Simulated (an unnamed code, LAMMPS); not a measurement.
## Glassy 65SiO2-29K2O-6TiO2 (mol %) (93 atoms): cost and accuracy of settings

Aim: see how far forces, energy, pressure and gap of glassy 65SiO2-29K2O-6TiO2 (mol %) (93 atoms) move when the settings change, and what each change costs. A setting counts as converged where the r.m.s. difference of forces stays under 1 % of the r.m.s. force.

Main program and level: unnamed code; Kohn-Sham DFT, PBE, PAW (set soft_2), plane waves.

## Step 1: The starting structure

The cell holds 93 atoms: 20 Si, 18 K, 2 Ti and 53 O. Cell: a = 11.331 Å, b = 11.331 Å, c = 11.331 Å, α = 90.0°, β = 90.0°, γ = 90.0°. 93 atoms (20 Si, 18 K, 2 Ti, 53 O) placed at random at 2.48 g/cm³, melted at 4000 K for 10 ps at fixed volume with the Morse and Coulomb pair potential with partial charges (Pedone, Malavasi, Menziani, Cormack and Segre, J. Phys. Chem. B 110, 11780 (2006)). Quenched from 4000 K to 300 K at 50 K/ps and fixed volume, held 10 ps at zero pressure.

Before any run, some limits are plain. The quench rate of 50 K/ps far exceeds what a furnace or splat quench reaches, so expect more defects and frozen-in strain than in a real sample. The starting topology of bonds comes from the classical model, and needn't be the one that DFT or experiment would give. Only the Γ point is sampled, in a cell whose shortest periodic width is 11 Å.

## Step 2: Making the structure

A classical potential supplies the starting structure, since it reaches far longer times than DFT.

This step: classical MD, Morse and Coulomb pair potential with partial charges (Pedone, Malavasi, Menziani, Cormack and Segre, J. Phys. Chem. B 110, 11780 (2006)) (LAMMPS 22 Jul 2025 - Update 4).

Contents of in.lmp:

```
# melt-quench of Si20K18Ti2O53
units metal
atom_style charge
boundary p p p
region box block 0 11.3955 0 11.3955 0 11.3955
create_box 4 box
mass 1 28.0850   # Si
mass 2 39.0983   # K
mass 3 47.8670   # Ti
mass 4 15.9990   # O
create_atoms 1 random 20 6076 NULL overlap 1.5 maxtry 2000
create_atoms 2 random 18 6083 NULL overlap 1.5 maxtry 2000
create_atoms 3 random 2 6090 NULL overlap 1.5 maxtry 2000
create_atoms 4 random 53 6097 NULL overlap 1.5 maxtry 2000
pair_style hybrid/overlay pedone 5.5 coul/long 8.0
pair_coeff * * coul/long
pair_coeff 1 4 pedone 0.340554 2.006700 2.100000 1   # Si-O
pair_coeff 2 4 pedone 0.011612 2.062605 3.305308 5   # K-O
pair_coeff 3 4 pedone 0.024235 2.254703 2.708943 1   # Ti-O
pair_coeff 4 4 pedone 0.042395 1.379316 3.618701 22   # O-O
set type 1 charge 2.4
set type 2 charge 0.6
set type 3 charge 2.4
set type 4 charge -1.2
kspace_style pppm 1.0e-4
neigh_modify delay 0 every 1 check yes
thermo_style custom step time temp pe press density
thermo_modify norm yes
timestep 0.002
thermo 100
min_style cg
minimize 1e-4 1e-4 200 2000
reset_timestep 0
velocity all create 4000 6077 mom yes dist gaussian
# [... 11 lines left out ...]
fix md all nvt temp 4000 300 0.2
run 37000 post no
unfix md
thermo 1666
fix md all npt temp 300 300 0.2 iso 0 0 2
run 5000 post no
unfix md
write_dump all custom glass.dump id type xs ys zs modify sort id
```

Run with:

```sh
lmp -in in.lmp -log none -nocite
```

Numbers of over 12 decimals in the logs are rounded to 6 here.

Log:

```text
LAMMPS (22 Jul 2025 - Update 4)
Created orthogonal box = (0 0 0) to (11.3955 11.3955 11.3955)
Created 20 atoms
Created 18 atoms
Created 2 atoms
Created 53 atoms
PPPM initialization ...
  G vector (1/distance) = 0.3783328
  grid = 12 12 12
  estimated relative force accuracy = 5.9351328e-05
   Step          Time           Temp          PotEng         Press         Density
         0   0              0              0.069257252    634771.97      2.4789866
        97   0.194          0             -13.283979      8785.8562      2.4789866
Minimization stats:
  Stopping criterion = energy tolerance
  Energy initial, next-to-last, final =
     0.069257251923867  -13.2827626822757  -13.2839787300401
  Force two-norm initial, final = 278.19639 2.4643584
  Iterations, force evaluations = 97 120
   Step          Time           Temp          PotEng         Press         Density
[... 7 lines left out ...]
      2499   4.998          3616.9939     -12.767972      50476.197      2.4789866
      3332   6.664          4186.7481     -12.85988       38050.361      2.4789866
      4165   8.33           4305.4198     -12.764297      39151.525      2.4789866
      4998   9.996          4206.3937     -12.790632      71888.725      2.4789866
      5831   11.662         3502.2795     -12.745244      33464.309      2.4789866
[... 1 line left out ...]
   Step          Time           Temp          PotEng         Press         Density
[... 12 lines left out ...]
   Step          Time           Temp          PotEng         Press         Density
[... 1 line left out ...]
     43316   86.632         307.94561     -13.411061     -2613.5661      2.5249453
     44982   89.964         290.71911     -13.39948       1642.1368      2.5241165
     46648   93.296         257.31129     -13.413825     -2062.7733      2.556173
     48000   96             331.17889     -13.401602      2050.1861      2.5214398
```

## Step 3: Plane-wave single point

This run is the reference for what follows, at a cutoff of 420 eV.

Contents of input.yaml:

```yaml
crystal:
  lattice:
    - [11.33118, 0.0, 0.0]
    - [0.0, 11.33118, 0.0]
    - [0.0, 0.0, 11.33118]
  atoms:
    - { symbol: Si, position: [0.98645, 0.02582, 0.02804] }
    - { symbol: Si, position: [0.45877, 0.91533, 0.37526] }
    - { symbol: Si, position: [0.40528, 0.69911, 0.97996] }
    - { symbol: Si, position: [0.19791, 0.53698, 0.86692] }
    - { symbol: Si, position: [0.26793, 0.85718, 0.55509] }
    - { symbol: Si, position: [0.47787, 0.48676, 0.4286] }
    - { symbol: Si, position: [0.07667, 0.46406, 0.46348] }
    - { symbol: Si, position: [0.031, 0.86828, 0.40441] }
    - { symbol: Si, position: [0.63217, 0.44526, 0.65117] }
    - { symbol: Si, position: [0.68164, 0.29146, 0.05739] }
    - { symbol: Si, position: [0.26936, 0.37327, 0.32338] }
    - { symbol: Si, position: [0.89802, 0.43467, 0.68145] }
    - { symbol: Si, position: [0.27691, 0.5977, 0.60637] }
    - { symbol: Si, position: [0.62562, 0.88378, 0.58619] }
    - { symbol: Si, position: [0.80609, 0.70452, 0.44928] }
    - { symbol: Si, position: [0.50747, 0.27452, 0.8399] }
    - { symbol: Si, position: [0.58554, 0.69574, 0.76082] }
    - { symbol: Si, position: [0.95757, 0.66696, 0.82812] }
    - { symbol: Si, position: [0.8735, 0.23103, 0.86206] }
    - { symbol: Si, position: [0.67486, 0.05259, 0.80126] }
    - { symbol: K, position: [0.00835, 0.3345, 0.09044] }
    - { symbol: K, position: [0.21929, 0.03529, 0.20015] }
    - { symbol: K, position: [0.26377, 0.7087, 0.25821] }
    - { symbol: K, position: [0.18438, 0.28659, 0.69226] }
    - { symbol: K, position: [0.38958, 0.42662, 0.09475] }
    - { symbol: K, position: [0.71372, 0.53303, 0.96244] }
    - { symbol: K, position: [0.18276, 0.84334, 0.82168] }
    - { symbol: K, position: [0.93511, 0.98297, 0.64813] }
    - { symbol: K, position: [0.52118, 0.98927, 0.09337] }
    - { symbol: K, position: [0.95236, 0.6588, 0.19701] }
    - { symbol: K, position: [0.39788, 0.14876, 0.55053] }
    - { symbol: K, position: [0.34417, 0.0285, 0.87584] }
    - { symbol: K, position: [0.78128, 0.43784, 0.36021] }
    - { symbol: K, position: [0.60971, 0.19035, 0.33295] }
    - { symbol: K, position: [0.78348, 0.98163, 0.23405] }
    - { symbol: K, position: [0.19971, 0.22409, 0.99251] }
    - { symbol: K, position: [0.03464, 0.1972, 0.33692] }
    - { symbol: K, position: [0.12316, 0.77862, 0.06443] }
    - { symbol: Ti, position: [0.76515, 0.82413, 0.96835] }
    - { symbol: Ti, position: [0.58753, 0.69673, 0.22513] }
    - { symbol: O, position: [0.34567, 0.85467, 0.4294] }
    - { symbol: O, position: [0.47954, 0.65918, 0.09911] }
    - { symbol: O, position: [0.93431, 0.32829, 0.77587] }
    - { symbol: O, position: [0.28948, 0.73639, 0.61772] }
    - { symbol: O, position: [0.25063, 0.4927, 0.26941] }
    - { symbol: O, position: [0.55908, 0.13692, 0.82495] }
    - { symbol: O, position: [0.09437, 0.84355, 0.28113] }
    - { symbol: O, position: [0.3437, 0.82011, 0.00322] }
    - { symbol: O, position: [0.89196, 0.69318, 0.95245] }
    - { symbol: O, position: [0.65614, 0.98604, 0.67864] }
    - { symbol: O, position: [0.29428, 0.96795, 0.63539] }
    - { symbol: O, position: [0.37371, 0.25712, 0.84445] }
    - { symbol: O, position: [0.96265, 0.14713, 0.93129] }
    - { symbol: O, position: [0.65833, 0.17206, 0.10784] }
    - { symbol: O, position: [0.6941, 0.77706, 0.10502] }
    - { symbol: O, position: [0.54902, 0.93047, 0.48106] }
    - { symbol: O, position: [0.18628, 0.35233, 0.43538] }
    - { symbol: O, position: [0.78971, 0.1346, 0.79262] }
    - { symbol: O, position: [0.99762, 0.42216, 0.57576] }
    - { symbol: O, position: [0.54782, 0.79233, 0.66557] }
    - { symbol: O, position: [0.11294, 0.98407, 0.99631] }
    - { symbol: O, position: [0.97128, 0.09837, 0.1422] }
    - { symbol: O, position: [0.42901, 0.04426, 0.33088] }
    - { symbol: O, position: [0.39575, 0.5431, 0.53479] }
    - { symbol: O, position: [0.00206, 0.47489, 0.35059] }
    - { symbol: O, position: [0.57136, 0.31972, 0.95883] }
    - { symbol: O, position: [0.40635, 0.37962, 0.3677] }
    - { symbol: O, position: [0.09542, 0.63428, 0.86004] }
    - { symbol: O, position: [0.51119, 0.58606, 0.33712] }
    - { symbol: O, position: [0.49063, 0.68225, 0.87194] }
    - { symbol: O, position: [0.16849, 0.56148, 0.5154] }
    - { symbol: O, position: [0.6867, 0.95508, 0.90287] }
    - { symbol: O, position: [0.76449, 0.39835, 0.66285] }
    - { symbol: O, position: [0.72546, 0.8101, 0.53357] }
    - { symbol: O, position: [0.95905, 0.78233, 0.74746] }
    - { symbol: O, position: [0.58555, 0.43186, 0.52032] }
    - { symbol: O, position: [0.95372, 0.98255, 0.40659] }
    - { symbol: O, position: [0.70764, 0.73903, 0.82393] }
    [... 9 atom lines left out ...]
    - { symbol: O, position: [0.25189, 0.53333, 0.72676] }
    - { symbol: O, position: [0.72709, 0.69879, 0.32159] }
    - { symbol: O, position: [0.93083, 0.75653, 0.42292] }
    - { symbol: O, position: [0.3021, 0.59884, 0.94782] }
    - { symbol: O, position: [0.79259, 0.28944, 0.95843] }
    - { symbol: O, position: [0.70135, 0.3958, 0.14576] }
kpoints:
  mp_grid: { grid: [1, 1, 1] }
hamiltonian:
  xc: pbe
scf:
  occupations: { method: fermi_dirac, width: 0.025 }
output:
  forces: true
  stress: true
  populations: true
  dos:
    method: { smearing: { sigma: 0.15 } }
    de: 0.1
    projected: { site_lists: { K: [K], O: [O], Si: [Si], Ti: [Ti] } }
  eigenvalues: true
  write_density: true
  write_potential: true
  volumetric_format: npy
  elf: true
```

Run with:

```sh
dft run input.yaml --threads 4 --pin off --max-ram 8192MiB --backend cpu --events-out ev --progress --plain --runs-dir out
```

Log:

```text
Engine: dft, aarch64-unknown-linux-gnu
Pseudopotentials: kind: paw
Pseudopotential: Si, paw, valence charge 4, recommended cutoff 420 eV (normal), Si.paw
Pseudopotential: K, paw, valence charge 9, recommended cutoff 420 eV (normal), K.paw
Pseudopotential: Ti, paw, valence charge 12, recommended cutoff 420 eV (normal), Ti.paw
Pseudopotential: O, paw, valence charge 6, recommended cutoff 420 eV (normal), O.paw
[... 5 lines on functional and potentials left out ...]
Crystal: 93 atoms, lattice volume = 1454.874 Å³
Basis set: ecut = 420 eV, 28425 PW (Γ), exchange–correlation on 160×160×160 points (8 copies of the dense FFT grid, shifted against one another)
Bands: 385, of which v1, the nominal top of the filled ones, is band 292 counted from 1 (291 counted from 0)
Symmetry: 1 space group operations
Space group: P1 (ITA 1), of the structure as read, at distance tolerance 1.1e-4 Å
k-points: 1
[... 9 lines on functional and potentials left out ...]
Initial density: superposition of atomic densities (neutral atoms: chi_scale 0, normalization atom), corrected by the library's trained network
Initial wavefunctions: pseudopotential atomic-orbital guess
Functional: x = pbe(κ = 0.804, μ = 0.219515), c = pbe(β = 0.066725)
SCF iter   1: F=—  HF=-75561.060935 eV  |F-HF|=—  |Δ(HF+E_count)|=         —  Δρ=2.48e-3  dr2=1.70e-1  ethr=1.77e-3  ⟨swp⟩=5.0  Hψ=1552  notcnv=0  defer=81
preconditioner: auto → Resta (q_TF=auto, 2.343 Å⁻¹)  ε∞=3.2  [insulator: Δε(μ)=1.823 eV  Ē_g=14.997 eV  σ=0.025 eV  W_gap=1.00  n_scr=304 (ndim 8)  ℏωp=22.5 eV  f_vac=0.147  D(μ)=0.00/eV (n_scr^D=0)  ε∞_Penn≈3.2]
SCF iter   2: F=—  HF=-75561.045784 eV  |F-HF|=—  |Δ(HF+E_count)|=   1.52e-2  Δρ=1.44e-3  dr2=4.12e-2  ethr=2.91e-5  ⟨swp⟩=2.0  Hψ=664  notcnv=0  defer=87
SCF iter   3: F=—  HF=-75561.042686 eV  |F-HF|=—  |Δ(HF+E_count)|=   3.10e-3  Δρ=6.97e-4  dr2=1.47e-2  ethr=7.05e-6  ⟨swp⟩=2.0  Hψ=524  notcnv=0  defer=87
SCF iter   4: F=—  HF=-75561.041059 eV  |F-HF|=—  |Δ(HF+E_count)|=   1.63e-3  Δρ=4.15e-4  dr2=3.67e-3  ethr=2.51e-6  ⟨swp⟩=3.0  Hψ=597  notcnv=0  defer=87
SCF iter   5: F=—  HF=-75561.040769 eV  |F-HF|=—  |Δ(HF+E_count)|=   2.90e-4  Δρ=2.14e-4  dr2=9.42e-4  ethr=6.28e-7  ⟨swp⟩=2.0  Hψ=596  notcnv=0  defer=87
SCF iter   6: F=—  HF=-75561.040764 eV  |F-HF|=—  |Δ(HF+E_count)|=   4.98e-6  Δρ=8.82e-5  dr2=1.39e-4  ethr=1.61e-7  ⟨swp⟩=2.0  Hψ=591  notcnv=0  defer=87
SCF iter   7: F=—  HF=-75561.040793 eV  |F-HF|=—  |Δ(HF+E_count)|=   2.88e-5  Δρ=2.99e-5  dr2=1.93e-5  ethr=2.39e-8  ⟨swp⟩=2.0  Hψ=529  notcnv=0  defer=87
SCF iter   8: F=—  HF=-75561.038552 eV  |F-HF|=—  |Δ(HF+E_count)|=   2.24e-3  Δρ=1.72e-5  dr2=5.47e-6  ethr=3.31e-9  ⟨swp⟩=2.0  Hψ=660  notcnv=0  defer=87
SCF iter   9: F=—  HF=-75561.038554 eV  |F-HF|=—  |Δ(HF+E_count)|=   1.29e-6  Δρ=1.42e-5  dr2=3.59e-6  ethr=9.37e-10  ⟨swp⟩=2.0  Hψ=590  notcnv=0  defer=87
SCF iter  10: F=—  HF=-75561.038553 eV  |F-HF|=—  |Δ(HF+E_count)|=   2.37e-7  Δρ=4.03e-6  dr2=2.81e-7  ethr=6.16e-10  ⟨swp⟩=2.0  Hψ=590  notcnv=0  defer=87
SCF iter  11: F=-75561.038553 eV  HF=-75561.038553 eV  |F-HF|=3.94e-9  |Δ(HF+E_count)|=   2.00e-8  Δρ=1.75e-6  dr2=5.44e-8  ethr=1.71e-11  ⟨swp⟩=21.0  Hψ=3493  notcnv=0
SCF 1 converged in 11 iterations: F = -75561.038553 eV  dr2 = 5.44e-8
  greatest PAW one-centre occupation: 0.999 electrons in one spin orbital (limit 2), on the Ti atom at site 38 (counted from 0), in its partial waves of l = 0
WARN: The input density's exchange-correlation potential varies sharply where the density is thin. Do not read a vacuum level from v_tot or v_xc, or from such a field of the output density. On a cell that repeats whose density bears no net charge and no dipole along the vacuum's axis use v_es (v_loc + v_h of the components); [...]
SCF converged after 11 iterations
Free energy (F): -75561.038553 eV
Harris-Foulkes:  -75561.038553 eV  (|F-HF|=3.94e-9)
Internal energy: -75561.038553 eV  (E = F + TS)
E sigma→0 (E₀):  -75561.038553 eV
Fermi energy:    5.628247 eV
--- Per-component energies (eV) ---
  E_band       = -3606.052833
  E_kinetic    = 15506.013719
  E_local      = -41772.116827  (includes V_loc(G=0)·N_el)
  E_nonlocal   = 3276.106430
  E_hartree    = 15730.393691
  E_xc         = -7712.165981
  E_vxc        = -9229.038628  (∫ρ·V_xc dr)
  E_paw        = -34842.697915  (= ΣΔE_a)
  E_vpaw       = -2847.932264  (= ΣTr[D̂ρ^β])
  E_aug_tail   = 0.134911  (compensation charges beyond the density's cutoff)
  E_ewald      = -25746.706582
  E_smearing   = -0.000000  (= −TS)
  E_closure    = 0.000000  (closes the sum)
  Σ components = -75561.038553   (vs F -75561.038553, Δ=0.00e0)
--- Forces (eV/Å), atoms counted from 1 ---
  atom   1  Si    -1.58636184     2.13635136    -1.44120849
  atom   2  Si    -0.31275814     1.03164453    -0.26330638
  atom   3  Si    -0.39163504    -1.26569453     0.95692888
  atom   4  Si     1.16603216     1.17279987    -0.80802368
  atom   5  Si    -0.94853371     2.57879410    -2.43355294
  atom   6  Si    -0.99755232     0.85396106     2.84807734
  atom   7  Si     2.83613964    -0.34752782    -0.11342377
  atom   8  Si    -0.29554308    -1.46305512    -0.40282928
  atom   9  Si    -0.34982740    -0.49806673     0.78529982
  atom  10  Si     0.16555588     2.07681544    -2.80212325
  atom  11  Si    -0.89262928    -1.32687445    -1.05250444
  atom  12  Si     1.66961958     1.30180814     0.41483177
  atom  13  Si     0.32299000    -2.09056225    -3.80557386
  atom  14  Si    -0.67341590    -1.68374750     1.87403089
[...]
atom  92  O     -0.29576590     1.91697252     1.11650826
  atom  93  O      0.28158941     1.43509719     1.01080941
  max |Σ_I F_I| component: 5.59e-5 eV/Å
--- Stress (GPa, compression-positive) ---
        5.779611      -0.688186      -0.348841
       -0.688186       7.422169      -0.496654
       -0.348840      -0.496654       4.293060
  P = ⅓ Tr σ = 5.8316 GPa (58.316 kbar)
--- Band table (eV) ---
  k-point 0: bands = ["-53.3807", "-52.6155", "-29.8333", "-29.5660", [... 369 levels ...], "12.5996", "12.6140", "12.6771", "12.7293", "12.7413", "12.7692", "12.7959", "12.8151", "12.8511", "12.9157", "12.9250", "12.9689"]
--- Löwdin populations: 93 sites ---
  site symbol       q [e]
     0     Si      2.4034
     1     Si      2.3505
     2     Si      2.3646
[...]
92      O      6.9950
  spilling = 0.010352 (of n_electrons = 584.000000)
```

The job ended after 22 s (4 threads of Arm Neoverse V2, shared host; peak memory 1.9 GiB; 83 s of CPU time).

The column dr2 measures how far the density is from self-consistency, as an energy; F and HF (Harris–Foulkes) agree once it is small.

The program notes that the exchange-correlation potential is rough where the density is thin.

The run gave:

```
free energy                                      : -75561.0386 eV
free energy per atom                             : -812.4843 eV/atom
SCF cycles                                       : 11
pressure                                         : 5.832 GPa
r.m.s. force component                           : 1.287 eV/Å
longest force                                    : 5.968 eV/Å
Fermi energy                                     : 5.628 eV
gap (highest filled to lowest empty level) : 1.456 eV
spilling of the projection                       : 0.01035
```

The r.m.s. force component of 1.3 eV/Å and the pressure of 5.8 GPa set the scale for the differences below.

## Step 4: Functional BLYP

BLYP pairs Becke exchange with LYP correlation, a common choice for molecules and liquids; it tends to underbind solids.

This step: Kohn-Sham DFT, BLYP, PAW (set soft_2), plane waves (unnamed code).

input.yaml, the sections that differ from step 3:

```yaml
hamiltonian:
  xc: blyp
output:
  forces: true
  stress: true
  populations: true
  dos:
    method: { smearing: { sigma: 0.08 } }
    de: 0.1
    projected: { site_lists: { K: [K], O: [O], Si: [Si], Ti: [Ti] } }
  eigenvalues: true
# crystal, kpoints, scf: as in step 3
```

Log:

```text
[...]
Crystal: 93 atoms, lattice volume = 1454.874 Å³
Basis set: ecut = 420 eV, 28425 PW (Γ), exchange–correlation on 160×160×160 points (8 copies of the dense FFT grid, shifted against one another)
Bands: 385, of which v1, the nominal top of the filled ones, is band 292 counted from 1 (291 counted from 0)
Symmetry: 1 space group operations
[...]
k-points: 1
[...]
SCF iter   1: F=—  HF=-75859.550951 eV  |F-HF|=—  |Δ(HF+E_count)|=         —  Δρ=1.38e-2  dr2=1.87e0  ethr=1.77e-3  ⟨swp⟩=6.0  Hψ=1686  notcnv=0  defer=72
[...]
SCF iter  11: F=—  HF=-75859.030689 eV  |F-HF|=—  |Δ(HF+E_count)|=   2.05e-7  Δρ=3.75e-6  dr2=2.67e-7  ethr=2.27e-10  ⟨swp⟩=2.0  Hψ=591  notcnv=0  defer=85
SCF iter  12: F=-75859.030689 eV  HF=-75859.030689 eV  |F-HF|=5.06e-9  |Δ(HF+E_count)|=   3.34e-8  Δρ=1.53e-6  dr2=5.02e-8  ethr=1.71e-11  ⟨swp⟩=17.0  Hψ=2342  notcnv=0
SCF 1 converged in 12 iterations: F = -75859.030689 eV  dr2 = 5.02e-8
[...]
SCF converged after 12 iterations
Free energy (F): -75859.030689 eV
[...]
Internal energy: -75859.030689 eV  (E = F + TS)
E sigma→0 (E₀):  -75859.030689 eV
Fermi energy:    5.867191 eV
[...]
Σ components = -75859.030689   (vs F -75859.030689, Δ=0.00e0)
--- Forces (eV/Å), atoms counted from 1 ---
  atom   1  Si    -1.57979460     2.14572718    -1.42065047
  atom   2  Si    -0.31291898     1.03387668    -0.28653423
  atom   3  Si    -0.38403658    -1.25898620     0.95362366
  atom   4  Si     1.13683396     1.11836260    -0.73721628
[...]
atom  93  O      0.27988743     1.41229327     1.01769197
  max |Σ_I F_I| component: 1.25e-4 eV/Å
--- Stress (GPa, compression-positive) ---
        7.186799      -0.661984      -0.333738
       -0.661983       8.751584      -0.503523
       -0.333740      -0.503525       5.663801
  P = ⅓ Tr σ = 7.2007 GPa (72.007 kbar)
--- Band table (eV) ---
[...]
--- Löwdin populations: 93 sites ---
  site symbol       q [e]
     0     Si      2.3755
     1     Si      2.3238
     2     Si      2.3384
[...]
92      O      7.0061
  spilling = 0.010189 (of n_electrons = 584.000000)
```

Elapsed: 21 s, on 4 threads; peak memory 1.9 GiB.

Forces differ from the reference by 41 meV/Å r.m.s., 3.2 % of their size; the pressure by +1.4 GPa and the gap by -0.037 eV.

(Continued in part 2 of 3.)

[Logs are printed without paths, hosts, clocks, repeated set-up lines and the standing remarks that a program may print on its own settings, such as how far it seeks lower states.]

[Hosts, paths, dates, database ids (printed as entryN), source tags and the programs' standing remarks are cut or masked in the printed files.]
